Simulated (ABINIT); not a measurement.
# Beyond one shot: InP (F-43m), part 3 of 3

How far does self-consistency move the gap of InP (F-43m)?

ABINIT 10.8.3; PBE and many-body steps on it, plane waves. Known limits of the many-body steps: not at the basis limit; mesh may overstate the screening; no spin-orbit coupling; coarse k mesh.

So far. Step 11 (QSGW, cycle 3): Against the cycle before, the gap moves by +0.001 eV.

The database entry behind the starting cell differs from later determinations by our own check (0.1 to 0.3 % short, probably kX units), so it need not match the best structure at ambient conditions.

### 14. QSGW, cycle 4

This step: QSGW on PBE, plane waves, norm-conserving pseudopotentials.

Input file run.abi:

```
acell 3*1.0 Angstrom
rprim 
  0.000000000000 2.930500000000 2.930500000000
  2.930500000000 -0.000000000000 2.930500000000
  2.930500000000 2.930500000000 0.000000000000
ntypat 2
znucl 49 15
natom 2
typat 1 2
xred 
  0.000000000000 0.000000000000 0.000000000000
  0.250000000000 0.250000000000 0.250000000000
pp_dirpath "pseudos"
pseudos "In.upf, P.upf"
ecut 33
ngkpt 4 4 4
nshiftk 1
shiftk 0 0 0
kptopt 1
chksymbreak 0
istwfk *1
occopt 1
irdwfk 1
optdriver 4
nband 94
gwcalctyp 28
ecutsigx 33
symsigma 0
nkptgw 8
kptgw 
  0.0000000000 0.0000000000 0.0000000000
  0.2500000000 0.0000000000 0.0000000000
  0.5000000000 0.0000000000 0.0000000000
  0.2500000000 0.2500000000 0.0000000000
  0.5000000000 0.2500000000 0.0000000000
  -0.2500000000 0.2500000000 0.0000000000
  0.5000000000 0.5000000000 0.0000000000
  -0.2500000000 0.5000000000 0.2500000000
bdgw 
  11 23
  11 23
  11 23
  11 23
  11 23
  11 23
  11 23
  11 23
ecuteps 5
irdscr 1
ppmodel 1
irdqps 1
rhoqpmix 0.3
indata_prefix "in"
outdata_prefix "out"
tmpdata_prefix "tmp"
```

On the command line:

```bash
OMP_NUM_THREADS=1 mpirun -n 8 abinit run.abi > log
```

The program printed:

```text
.Version 10.8.3 of ABINIT. v10.8.2 released Aug 2026.

 Symmetries : space group F-4 3 m (#216); Bravais cF (face-center cubic)
[... echo of the input left out ...]
== DATASET  1 ==================================================================
-   mpi_nproc: 8, omp_nthreads: 1 (-1 if OMP is not activated)

--- !DatasetInfo
iteration_state: {dtset: 1, }
dimensions: {natom: 2, nkpt: 8, mband: 94, nsppol: 1, nspinor: 1, nspden: 1, mpw: 3119, }
cutoff_energies: {ecut:  33.0, pawecutdg:  -1.0, }
[...]
.  kptgw no:  3; Maximum DeltaE = (   0.001  -0.003) for band index: 11
[...]
.  kptgw no:  7; Maximum DeltaE = (   0.006  -0.000) for band index: 12
.  kptgw no:  8; Maximum DeltaE = (   0.005   0.001) for band index: 13

== END DATASET(S) ==============================================================
================================================================================

 -outvars: echo values of variables after computation  --------
           etotal      0.0000000000E+00
            nband          94
             nkpt           8
          spgroup         216
 [... the other variables as echoed above ...]

 Calculation completed.
```

Wall time 41 s (8 MPI ranks of AMD EPYC 9R45, shared host); peak memory 2.5 GiB.

This step gave:

- quasiparticle gap on the mesh: 1.577 eV
- gap of the density functional on the mesh: 0.7091 eV
- k of the valence top: 0, 0, 0
- k of the conduction bottom: 0, 0, 0
- least direct quasiparticle gap on the computed points: 1.577 eV

Against the cycle before, the gap moves by −0.014 eV.

### 15. Screening, 4×4×4 mesh, 94 bands, screening to 136.1 eV

This step: RPA screening on PBE, plane waves, norm-conserving pseudopotentials.

Input file run.abi:

```
acell 3*1.0 Angstrom
rprim 
  0.000000000000 2.930500000000 2.930500000000
  2.930500000000 -0.000000000000 2.930500000000
  2.930500000000 2.930500000000 0.000000000000
ntypat 2
znucl 49 15
natom 2
typat 1 2
xred 
  0.000000000000 0.000000000000 0.000000000000
  0.250000000000 0.250000000000 0.250000000000
pp_dirpath "pseudos"
pseudos "In.upf, P.upf"
ecut 33
ngkpt 4 4 4
nshiftk 1
shiftk 0 0 0
kptopt 1
chksymbreak 0
istwfk *1
occopt 1
irdwfk 1
optdriver 3
nband 94
ecuteps 5
inclvkb 2
awtr 1
symchi 1
gwcalctyp 28
mbpt_sciss 0.877 eV
nqptdm 1
qptdm 
  0 0 0
indata_prefix "in"
outdata_prefix "out"
tmpdata_prefix "tmp"
```

The program printed:

```text
.Version 10.8.3 of ABINIT. v10.8.2 released Aug 2026.

 Symmetries : space group F-4 3 m (#216); Bravais cF (face-center cubic)
[... echo of the input left out ...]
== DATASET  1 ==================================================================
-   mpi_nproc: 8, omp_nthreads: 1 (-1 if OMP is not activated)

--- !DatasetInfo
iteration_state: {dtset: 1, }
dimensions: {natom: 2, nkpt: 8, mband: 94, nsppol: 1, nspinor: 1, nspden: 1, mpw: 3119, }
cutoff_energies: {ecut:  33.0, pawecutdg:  -1.0, }
[...]
[... chi0 elements left out ...]
 For q-point:  0.000010 0.000020 0.000030
  dielectric constant =  25.4366
  dielectric constant without local fields =  26.6478

  Average fulfillment of the sum rule on Im[epsilon] for q-point    1 :     58.75  [%]
[... wings left out ...]
== END DATASET(S) ==============================================================
================================================================================

 -outvars: echo values of variables after computation  --------
           etotal      0.0000000000E+00
            nband          94
             nkpt           8
          spgroup         216
 [... the other variables as echoed above ...]

 Calculation completed.
```

Wall time 2.6 s (8 MPI ranks); peak memory 0.16 GiB; 19 s of CPU time.

Numbers from this step:

```yaml
eps_infinity_with_local_fields_on_this_mesh_along_the_program_s_q_direction: 25.44
the_same_without_local_fields: 26.65
plasma_frequency: 26.69 eV
plane_waves_in_the_screening_matrix: 169
```

This screening uses the functional's bands under a rigid shift, the mean opening of the cycle before.

### 16. Screening, 4×4×4 mesh, 94 bands, screening to 136.1 eV

This step: RPA screening on PBE from quasiparticle energies and orbitals, plane waves, norm-conserving pseudopotentials.

Edit run.abi of step 15 so:

```diff
@@ -29,7 +29,13 @@
 symchi 1
+irdqps 1
 gwcalctyp 28
-mbpt_sciss 0.877 eV
-nqptdm 1
+nqptdm 7
 qptdm 
-  0 0 0
+  0.2500000000 0.0000000000 0.0000000000
+  0.5000000000 0.0000000000 0.0000000000
+  0.2500000000 0.2500000000 0.0000000000
+  0.5000000000 0.2500000000 0.0000000000
+  -0.2500000000 0.2500000000 0.0000000000
+  0.5000000000 0.5000000000 0.0000000000
+  -0.2500000000 0.5000000000 0.2500000000
 indata_prefix "in"
```

Input file mrgscr.stdin:

```
2
merged
q0_SCR
out_SCR
1
```

On the command line:

```bash
OMP_NUM_THREADS=1 mpirun -n 8 abinit run.abi > log; mrgscr < mrgscr.stdin
```

The program printed:

```text
.Version 10.8.3 of ABINIT. v10.8.2 released Aug 2026.

 Symmetries : space group F-4 3 m (#216); Bravais cF (face-center cubic)
[... echo of the input left out ...]
== DATASET  1 ==================================================================
-   mpi_nproc: 8, omp_nthreads: 1 (-1 if OMP is not activated)

--- !DatasetInfo
iteration_state: {dtset: 1, }
dimensions: {natom: 2, nkpt: 8, mband: 94, nsppol: 1, nspinor: 1, nspden: 1, mpw: 3119, }
cutoff_energies: {ecut:  33.0, pawecutdg:  -1.0, }
[...]
q-point number  1        q = ( 0.250000, 0.000000, 0.000000) [r.l.u.]
--------------------------------------------------------------------------------
[... chi0 elements left out ...]
  Average fulfillment of the sum rule on Im[epsilon] for q-point    2 :     72.79  [%]

--------------------------------------------------------------------------------
  q-point number  2        q = ( 0.500000, 0.000000, 0.000000) [r.l.u.]
--------------------------------------------------------------------------------
[... chi0 elements left out ...]
  Average fulfillment of the sum rule on Im[epsilon] for q-point    3 :     66.40  [%]

 [... 5 further q-points ...]
```

Wall time 6 s (8 MPI ranks); peak memory 1.1 GiB.

This step gave:

```yaml
plasma_frequency: 26.69 eV
plane_waves_in_the_screening_matrix: 169
```

This screening reads the quasiparticle levels of the cycle before.

### 17. QSGW, cycle 5

This step: QSGW on PBE, plane waves, norm-conserving pseudopotentials.

Edit run.abi of step 16 so:

```diff
@@ -23,12 +23,10 @@
 irdwfk 1
-optdriver 3
+optdriver 4
 nband 94
-ecuteps 5
-inclvkb 2
-awtr 1
-symchi 1
-irdqps 1
 gwcalctyp 28
-nqptdm 7
-qptdm 
+ecutsigx 33
+symsigma 0
+nkptgw 8
+kptgw 
+  0.0000000000 0.0000000000 0.0000000000
   0.2500000000 0.0000000000 0.0000000000
@@ -40,2 +38,16 @@
   -0.2500000000 0.5000000000 0.2500000000
+bdgw 
+  11 23
+  11 23
+  11 23
+  11 23
+  11 23
+  11 23
+  11 23
+  11 23
+ecuteps 5
+irdscr 1
+ppmodel 1
+irdqps 1
+rhoqpmix 0.3
 indata_prefix "in"
```

On the command line:

```bash
OMP_NUM_THREADS=1 mpirun -n 8 abinit run.abi > log
```

The program printed:

```text
.Version 10.8.3 of ABINIT. v10.8.2 released Aug 2026.

 Symmetries : space group F-4 3 m (#216); Bravais cF (face-center cubic)
[... echo of the input left out ...]
== DATASET  1 ==================================================================
-   mpi_nproc: 8, omp_nthreads: 1 (-1 if OMP is not activated)

--- !DatasetInfo
iteration_state: {dtset: 1, }
dimensions: {natom: 2, nkpt: 8, mband: 94, nsppol: 1, nspinor: 1, nspden: 1, mpw: 3119, }
cutoff_energies: {ecut:  33.0, pawecutdg:  -1.0, }
[...]
.  kptgw no:  3; Maximum DeltaE = (   0.000  -0.000) for band index: 11
[...]
.  kptgw no:  7; Maximum DeltaE = (  -0.006  -0.076) for band index:  8
.  kptgw no:  8; Maximum DeltaE = (   0.003   0.001) for band index: 13

== END DATASET(S) ==============================================================
================================================================================

 -outvars: echo values of variables after computation  --------
           etotal      0.0000000000E+00
            nband          94
             nkpt           8
          spgroup         216
 [... the other variables as echoed above ...]

 Calculation completed.
```

Run time: 40 s. Hardware: 8 MPI ranks; peak memory 2.5 GiB; 5.3 min of CPU time.

This step gave:

```
quasiparticle gap on the mesh                         : 1.567 eV
gap of the density functional on the mesh             : 0.7091 eV
k of the valence top                                  : 0, 0, 0
k of the conduction bottom                            : 0, 0, 0
least direct quasiparticle gap on the computed points : 1.567 eV
```

Against the cycle before, the gap moves by −0.010 eV.

### 18. Side by side

Times are wall times on 8 MPI ranks of AMD EPYC 9R45, shared host, good to a factor of about two. A run's time includes the screening step that it read.

```
          run   mesh  bands  screening cutoff (eV)  DFT gap (eV)  gap on the mesh (eV)  direct (eV)  ε∞ used  time
         G0W0  4×4×4     94                  136.1         0.709                 1.368        1.368    44.44  10 s
QSGW, cycle 1  4×4×4     94                  136.1         0.709                 1.515        1.515    44.44  49 s
QSGW, cycle 2  4×4×4     94                  136.1         0.709                 1.590        1.590    26.24  51 s
QSGW, cycle 3  4×4×4     94                  136.1         0.709                 1.591        1.591    25.40  51 s
QSGW, cycle 4  4×4×4     94                  136.1         0.709                 1.577        1.577    25.33  50 s
QSGW, cycle 5  4×4×4     94                  136.1         0.709                 1.567        1.567    25.44  48 s
```

### 19. Results

```json
{
  "G0W0": "1.368 eV",
  "QSGW, cycle 1": "1.515 eV",
  "QSGW, cycle 2": "1.590 eV",
  "QSGW, cycle 3": "1.591 eV",
  "QSGW, cycle 4": "1.577 eV",
  "QSGW, cycle 5": "1.567 eV",
  "known limits": "not at the basis limit; mesh may overstate the screening; no spin-orbit coupling; coarse k mesh"
}
```

**Reading.** Only the bands that the input lists are updated; the others, empty or deep, keep the functional's energies or take a rigid shift. QSGW ends at 1.57 eV, +0.20 eV from G0W0, after 5 cycles that took 4 min beside the first screening; the last moved the gap by 0.010 eV. Bands and cutoff are finite, so the gap is not at the basis limit. The miss can reach some tenths of an eV and take either sign; the mesh is an error of its own. The 4×4×4 mesh is coarse for this cell, which bears on the long-range parts of exchange and screening. The RPA ε∞ on this mesh reaches over 25; with a narrow direct gap a coarse mesh can overstate it, and the correction is then too small. In the updated screening the q = 0 part is built from Kohn-Sham bands under a rigid shift, the other q from the quasiparticle levels. The many-body steps are scalar-relativistic: spin-orbit coupling is not in them.

[Paths, hosts, dates, memory and timing lines, banners, echoed tables and standing remarks are left out of the program output.]

[Logs are printed without paths, hosts, clocks, repeated set-up lines and the standing remarks that a program may print on its own settings, such as how far it seeks lower states.]

[Runs of the session that timed out or met a known fault of the program may be left out.]

[Hosts, paths, dates, database ids (printed as entryN), source tags and the programs' standing remarks are cut or masked in the printed files.]

[G0W0 gaps are taken among the corrected bands and points alone; a level outside them can change the order at an edge.]

[Where the unnamed code stands beside ABINIT at settings called matched, ABINIT's density can come from a denser mesh and the files from another edition; pairs whose starting gaps differed by over 0.03 eV were left out, so agreement reads better than it is.]
